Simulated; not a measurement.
# Preparing Ba2ZrO4 (I4/mmm) as a host crystal, part 2 of 3

Before any defect goes in: Ba2ZrO4 (I4/mmm) at rest, and how it screens a charge.

Plane-wave PAW DFT, PBEsol; relaxation of the host's cell and atoms; PAW set soft_1 (the session's first sound run).

So far. Step 3 (Dielectric tensors of the host): The principal values of the electronic dielectric tensor are 4.51, 4.51 and 4.67. The principal values of the static dielectric tensor are 21.31, 57.83 and 57.83. The relaxed cell has a = 4.172, c = 13.325 Å (conventional setting).

## (4) Primitive cell on a dense mesh

A dense mesh gives the host's converged energy, against which the supercell's sampling is tested.

This step: plane-wave PAW DFT, PBEsol; single point of the host's primitive cell on a dense mesh; PAW set soft_1.

The input, dense/input.yaml:

```yaml
crystal:
  lattice:
    - [-2.0860296917, 2.0860296917, 6.6623689757]
    - [2.0860296917, -2.0860296917, 6.6623689757]
    - [2.0860296917, 2.0860296917, -6.6623689757]
  atoms:
    - { symbol: Ba, position: [0.6470739644, 0.6470739644, 0.0] }
    - { symbol: Ba, position: [0.3529260356, 0.3529260356, 0.0] }
    - { symbol: Zr, position: [0.0, 0.0, 0.0] }
    - { symbol: O, position: [0.8417086985, 0.8417086985, 0.0] }
    - { symbol: O, position: [0.1582913015, 0.1582913015, 0.0] }
    - { symbol: O, position: [0.5, 0.0, 0.5] }
    - { symbol: O, position: [0.0, 0.5, 0.5] }
basis:
  ecutwfc: 420
  xc_grid: 2
hamiltonian:
  xc: pbesol
  pseudopotentials: { kind: paw, paw: { folder: soft_1 }, xc_functional: pbe }
kpoints:
  mp_grid: { grid: [9, 9, 9] }
scf:
  occupations: { method: fermi_dirac, width: 0.01 }
  max_iter: 80
```

Run with:

```
> dft run input.yaml --threads 4 --pin off --max-ram 15073MiB --backend cpu --events-out ev --progress --plain --runs-dir out
```

Numbers of over 12 decimals in the logs are rounded to 6 here.

What it wrote:

```text
[...]
Crystal: 7 atoms, lattice volume = 115.966 Å³
Basis set: ecut = 420 eV, 2243 PW (Γ), FFT grids on a1+a3, a2+a3, a3, exchange–correlation on 60×60×100 points (8 copies of the dense FFT grid, shifted against one another)
Bands: 35, of which v1, the nominal top of the filled ones, is band 28 counted from 1 (27 counted from 0)
Symmetry: 16 space group operations
[...]
k-points: 75 of 729
[...]
SCF iter   1: F=—  HF=-18110.635772 eV  |F-HF|=—  |Δ(HF+E_count)|=         —  Δρ=7.25e-2  dr2=5.41e0  ethr=3.10e-3  ⟨swp⟩=8.9  Hψ=13872  notcnv=0
[...]
SCF iter   9: F=-18109.592100 eV  HF=-18109.592100 eV  |F-HF|=8.84e-10  |Δ(HF+E_count)|=   5.42e-7  Δρ=3.65e-6  dr2=1.29e-8  ethr=2.07e-10  ⟨swp⟩=3.0  Hψ=6996  notcnv=0
SCF 1 converged in 9 iterations: F = -18109.592100 eV  dr2 = 1.29e-8
[...]
SCF converged after 9 iterations
Free energy (F): -18109.592100 eV
[...]
Internal energy: -18109.592100 eV  (E = F + TS)
E sigma→0 (E₀):  -18109.592100 eV
Fermi energy:    10.646464 eV
[...]
```

The job ended after 2.3 s (4 threads of AMD EPYC 9R14 (Zen 4), shared host; peak memory 0.62 GiB; 8.7 s of CPU time).

## (5) Self-consistent run

This step: plane-wave PAW DFT, PBEsol; single point of the defect-free supercell, a test of its k-points; PAW set soft_1.

System of this step: Ba2ZrO4 (I4/mmm). It takes space group I4/mmm (No. 139, tetragonal). Conventional cell: a = 4.172 Å, b = 4.172 Å, c = 13.325 Å, α = 90.00°, β = 90.00°, γ = 90.00°. Nearest to Ba lie 9 O at 2.59 to 2.95 Å. Nearest to Zr lie 6 O at 2.09 to 2.11 Å. Nearest to O lie 1 Zr at 2.11 Å and 5 Ba at 2.59 to 2.95 Å. Nearest to O lie 2 Zr at 2.09 Å and 4 Ba at 2.86 Å. Farther neighbours and most contacts between anions are not listed.

The input, pristine.sampling/input.yaml:

```yaml
crystal:
  lattice:
    - [0.0, -8.344118767, 0.0]
    - [8.344118767, 0.0, 0.0]
    - [-2.0860296917, 2.0860296917, 6.6623689757]
  atoms:
    - { symbol: Ba, position: [0.3235369822, 0.3235369822, 0.2941479288] }
    - { symbol: Ba, position: [0.1764630178, 0.1764630178, 0.7058520712] }
    - { symbol: Zr, position: [0.0, 0.0, 0.0] }
    - { symbol: O, position: [0.4208543492, 0.4208543492, 0.683417397] }
    - { symbol: O, position: [0.0791456508, 0.0791456508, 0.316582603] }
    - { symbol: O, position: [0.25, 0.0, 0.0] }
    - { symbol: O, position: [0.0, 0.25, 0.0] }
    - { symbol: Ba, position: [0.3235369822, 0.8235369822, 0.2941479288] }
    - { symbol: Ba, position: [0.1764630178, 0.6764630178, 0.7058520712] }
    - { symbol: Zr, position: [0.0, 0.5, 0.0] }
    - { symbol: O, position: [0.4208543492, 0.9208543492, 0.683417397] }
    - { symbol: O, position: [0.0791456508, 0.5791456508, 0.316582603] }
    - { symbol: O, position: [0.25, 0.5, 0.0] }
    - { symbol: O, position: [0.0, 0.75, 0.0] }
    - { symbol: Ba, position: [0.8235369822, 0.3235369822, 0.2941479288] }
    - { symbol: Ba, position: [0.6764630178, 0.1764630178, 0.7058520712] }
    - { symbol: Zr, position: [0.5, 0.0, 0.0] }
    - { symbol: O, position: [0.9208543492, 0.4208543492, 0.683417397] }
    - { symbol: O, position: [0.5791456508, 0.0791456508, 0.316582603] }
    - { symbol: O, position: [0.75, 0.0, 0.0] }
    - { symbol: O, position: [0.5, 0.25, 0.0] }
    - { symbol: Ba, position: [0.8235369822, 0.8235369822, 0.2941479288] }
    - { symbol: Ba, position: [0.6764630178, 0.6764630178, 0.7058520712] }
    - { symbol: Zr, position: [0.5, 0.5, 0.0] }
    - { symbol: O, position: [0.9208543492, 0.9208543492, 0.683417397] }
    - { symbol: O, position: [0.5791456508, 0.5791456508, 0.316582603] }
    - { symbol: O, position: [0.75, 0.5, 0.0] }
    - { symbol: O, position: [0.5, 0.75, 0.0] }
basis:
  ecutwfc: 420
  xc_grid: 2
hamiltonian:
  xc: pbesol
  pseudopotentials: { kind: paw, paw: { folder: soft_1 }, xc_functional: pbe }
kpoints:
  mp_grid: { grid: [1, 1, 1] }
scf:
  occupations: { method: fermi_dirac, width: 0.01 }
  max_iter: 80
```

What it wrote:

```text
[...]
Crystal: 28 atoms, lattice volume = 463.863 Å³
Basis set: ecut = 420 eV, 9053 PW (Γ), exchange–correlation on 120×120×100 points (8 copies of the dense FFT grid, shifted against one another)
Bands: 140, of which v1, the nominal top of the filled ones, is band 112 counted from 1 (111 counted from 0)
Symmetry: 16 space group operations
[...]
k-points: 1
[...]
SCF iter   1: F=—  HF=-72440.226585 eV  |F-HF|=—  |Δ(HF+E_count)|=         —  Δρ=6.98e-2  dr2=2.00e1  ethr=3.10e-3  ⟨swp⟩=7.0  Hψ=625  notcnv=0  defer=6
[...]
SCF iter   9: F=-72436.416440 eV  HF=-72436.416440 eV  |F-HF|=1.41e-8  |Δ(HF+E_count)|=   1.99e-6  Δρ=2.80e-6  dr2=3.16e-8  ethr=2.07e-10  ⟨swp⟩=3.0  Hψ=357  notcnv=0
SCF 1 converged in 9 iterations: F = -72436.416440 eV  dr2 = 3.16e-8
[...]
SCF converged after 9 iterations
Free energy (F): -72436.416440 eV
[...]
Internal energy: -72436.416440 eV  (E = F + TS)
E sigma→0 (E₀):  -72436.416440 eV
Fermi energy:    10.571678 eV
[...]
```

The job ended after 1.2 s (4 threads; peak memory 0.61 GiB).

Numbers from this step:

| Property | Result |
| --- | --- |
| energy over dense mesh | 0.06971 eV/atom |

## (6) Defect free supercell relaxed from its symmetric sites

This cell, the one that will hold the defects, is built from the relaxed host. Its coarser k-points can move the atoms a little, so it is relaxed from the symmetric sites, as the reference for the test of stability.

This step: plane-wave PAW DFT, PBEsol; relaxation of the defect-free supercell from its symmetric sites; PAW set soft_1.

pristine.symmetric/input.yaml, as its differences from pristine.sampling/input.yaml of step 5:

```diff
@@ -41,3 +41,3 @@
 kpoints:
-  mp_grid: { grid: [1, 1, 1] }
+  mp_grid: { grid: [2, 2, 2], shift: [0.5, 0.5, 0.5] }
 scf:
@@ -45 +45,12 @@
   max_iter: 80
+output:
+  forces: true
+relax:
+  f_tol: 0.01
+  max_steps: 60
+  escape_saddle: false
+checkpoint:
+  write: "../pristine.symmetric.run"
+  compress: false
+  write_wavefunctions: false
+  write_every: 100000
```

What it wrote:

```text
[...]
Crystal: 28 atoms, lattice volume = 463.863 Å³
Basis set: ecut = 420 eV, 9053 PW (Γ), exchange–correlation on 120×120×100 points (8 copies of the dense FFT grid, shifted against one another)
Bands: 140, of which v1, the nominal top of the filled ones, is band 112 counted from 1 (111 counted from 0)
Symmetry: 16 space group operations
[...]
k-points: 3 of 8
[...]
SCF iter   1: F=—  HF=-72442.592651 eV  |F-HF|=—  |Δ(HF+E_count)|=         —  Δρ=7.28e-2  dr2=2.19e1  ethr=3.10e-3  ⟨swp⟩=6.7  Hψ=1858  notcnv=0  defer=34
[...]
SCF iter   9: F=-72438.399925 eV  HF=-72438.399925 eV  |F-HF|=1.16e-8  |Δ(HF+E_count)|=   2.04e-6  Δρ=3.09e-6  dr2=4.18e-8  ethr=9.24e-10  ⟨swp⟩=2.0  Hψ=1308  notcnv=0
SCF 1 converged in 9 iterations: F = -72438.399925 eV  dr2 = 4.18e-8
[...]
relax step   1: F+E_penalty+E_count = -72438.39992518 eV  Δ(F+E_penalty+E_count) = +0.000e0 eV  max|allowed force component| = 1.689e-3 eV/Å  Δτ_max = 0.0000 Å  (9 SCF iters, dr2 threshold 2.50e-6 eV, accepted)
[...]
SCF iter   2: F=-72438.399925 eV  HF=-72438.399925 eV  |F-HF|=8.56e-9  |Δ(HF+E_count)|=   9.37e-5  Δρ=1.75e-6  dr2=1.56e-8  ethr=1.79e-11  ⟨swp⟩=4.0  Hψ=1440  notcnv=0
SCF 2 converged in 2 iterations: F = -72438.399925 eV  dr2 = 1.56e-8
relax step   2: F+E_penalty+E_count = -72438.39992519 eV  Δ(F+E_penalty+E_count) = -8.760e-9 eV  max|allowed force component| = 1.717e-3 eV/Å  Δτ_max = 0.0000 Å  (2 SCF iters, accepted)
SCF converged after 2 iterations
Free energy (F): -72438.399925 eV
[...]
Internal energy: -72438.399925 eV  (E = F + TS)
E sigma→0 (E₀):  -72438.399925 eV
Fermi energy:    10.914474 eV
[...]
--- Forces (eV/Å), atoms counted from 1 ---
  atom   1  Ba     0.00046051    -0.00046051     0.00171727
  atom   2  Ba    -0.00046051     0.00046051    -0.00171727
  atom   3  Zr    -0.00000000     0.00000000     0.00000000
  atom   4  O     -0.00030258     0.00030258     0.00002272
  atom   5  O      0.00030258    -0.00030258    -0.00002272
  atom   6  O      0.00000000    -0.00000000    -0.00000000
  atom   7  O      0.00000000     0.00000000     0.00000000
  atom   8  Ba     0.00046051    -0.00046051     0.00171727
  atom   9  Ba    -0.00046051     0.00046051    -0.00171727
  atom  10  Zr    -0.00000000     0.00000000     0.00000000
  atom  11  O     -0.00030258     0.00030258     0.00002272
  atom  12  O      0.00030258    -0.00030258    -0.00002272
  atom  13  O      0.00000000     0.00000000     0.00000000
  atom  14  O      0.00000000     0.00000000     0.00000000
  atom  15  Ba     0.00046051    -0.00046051     0.00171727
  atom  16  Ba    -0.00046051     0.00046051    -0.00171727
  atom  17  Zr    -0.00000000     0.00000000     0.00000000
  atom  18  O     -0.00030258     0.00030258     0.00002272
  atom  19  O      0.00030258    -0.00030258    -0.00002272
  atom  20  O      0.00000000     0.00000000    -0.00000000
  atom  21  O      0.00000000     0.00000000    -0.00000000
  atom  22  Ba     0.00046051    -0.00046051     0.00171727
  atom  23  Ba    -0.00046051     0.00046051    -0.00171727
  atom  24  Zr    -0.00000000    -0.00000000    -0.00000000
  atom  25  O     -0.00030258     0.00030258     0.00002272
  atom  26  O      0.00030258    -0.00030258    -0.00002272
  atom  27  O      0.00000000     0.00000000    -0.00000000
  atom  28  O      0.00000000     0.00000000    -0.00000000
  max |Σ_I F_I| component: 4.07e-18 eV/Å
--- Relaxed structure (2 steps of the walk, 2 accepted, 0 SCFs on fresh bases) ---
  F+E_penalty+E_count = -72438.39992519 eV   max|allowed force component| = 1.717e-3 eV/Å
  atoms:
    - { symbol: Ba, position: [0.3235369822, 0.3235369822, 0.294148] }
    - { symbol: Ba, position: [0.1764630178, 0.1764630178, 0.705852] }
    - { symbol: Zr, position: [0.0, 0.0, 0.0] }
    - { symbol: O, position: [0.4208543492, 0.4208543492, 0.683417] }
    - { symbol: O, position: [0.079146, 0.079146, 0.316583] }
    - { symbol: O, position: [0.250000, 0.0, 0.0] }
    - { symbol: O, position: [0.0, 0.250000, 0.0] }
    - { symbol: Ba, position: [0.3235369822, 0.823537, 0.294148] }
    - { symbol: Ba, position: [0.1764630178, 0.6764630178, 0.705852] }
    - { symbol: Zr, position: [0.0, 0.500000, 0.0] }
    - { symbol: O, position: [0.4208543492, 0.9208543492, 0.683417] }
    - { symbol: O, position: [0.079146, 0.5791456508, 0.316583] }
    - { symbol: O, position: [0.250000, 0.500000, 0.0] }
    - { symbol: O, position: [0.0, 0.75, 0.0] }
    - { symbol: Ba, position: [0.823537, 0.3235369822, 0.294148] }
    - { symbol: Ba, position: [0.6764630178, 0.1764630178, 0.705852] }
    - { symbol: Zr, position: [0.500000, 0.0, 0.0] }
    - { symbol: O, position: [0.9208543492, 0.4208543492, 0.683417] }
    - { symbol: O, position: [0.5791456508, 0.079146, 0.316583] }
    - { symbol: O, position: [0.75, 0.0, 0.0] }
    - { symbol: O, position: [0.500000, 0.250000, 0.0] }
    - { symbol: Ba, position: [0.823537, 0.823537, 0.294148] }
    - { symbol: Ba, position: [0.6764630178, 0.6764630178, 0.705852] }
    - { symbol: Zr, position: [0.500000, 0.500000, 0.0] }
    - { symbol: O, position: [0.9208543492, 0.9208543492, 0.683417] }
    - { symbol: O, position: [0.5791456508, 0.5791456508, 0.316583] }
    - { symbol: O, position: [0.75, 0.500000, 0.0] }
    - { symbol: O, position: [0.500000, 0.75, 0.0] }
```

Run time: 3.3 s. Hardware: 4 threads; peak memory 1.3 GiB; 12 s of CPU time.

Hardly anything moved in the relaxation; the energy changed by under 0.2 meV an atom.

(Continued in part 3 of 3.)

[Logs are printed without paths, hosts, clocks, repeated set-up lines and the standing remarks that a program may print on its own settings, such as how far it seeks lower states.]

[Hosts, paths, dates, database ids (printed as entryN), source tags and the programs' standing remarks are cut or masked in the printed files.]

[Runs of the host that timed out are not shown.]

[For some hosts the program warned that the k-mesh of the response run may be too coarse for force constants and the static dielectric constant; such warnings are not always shown.]
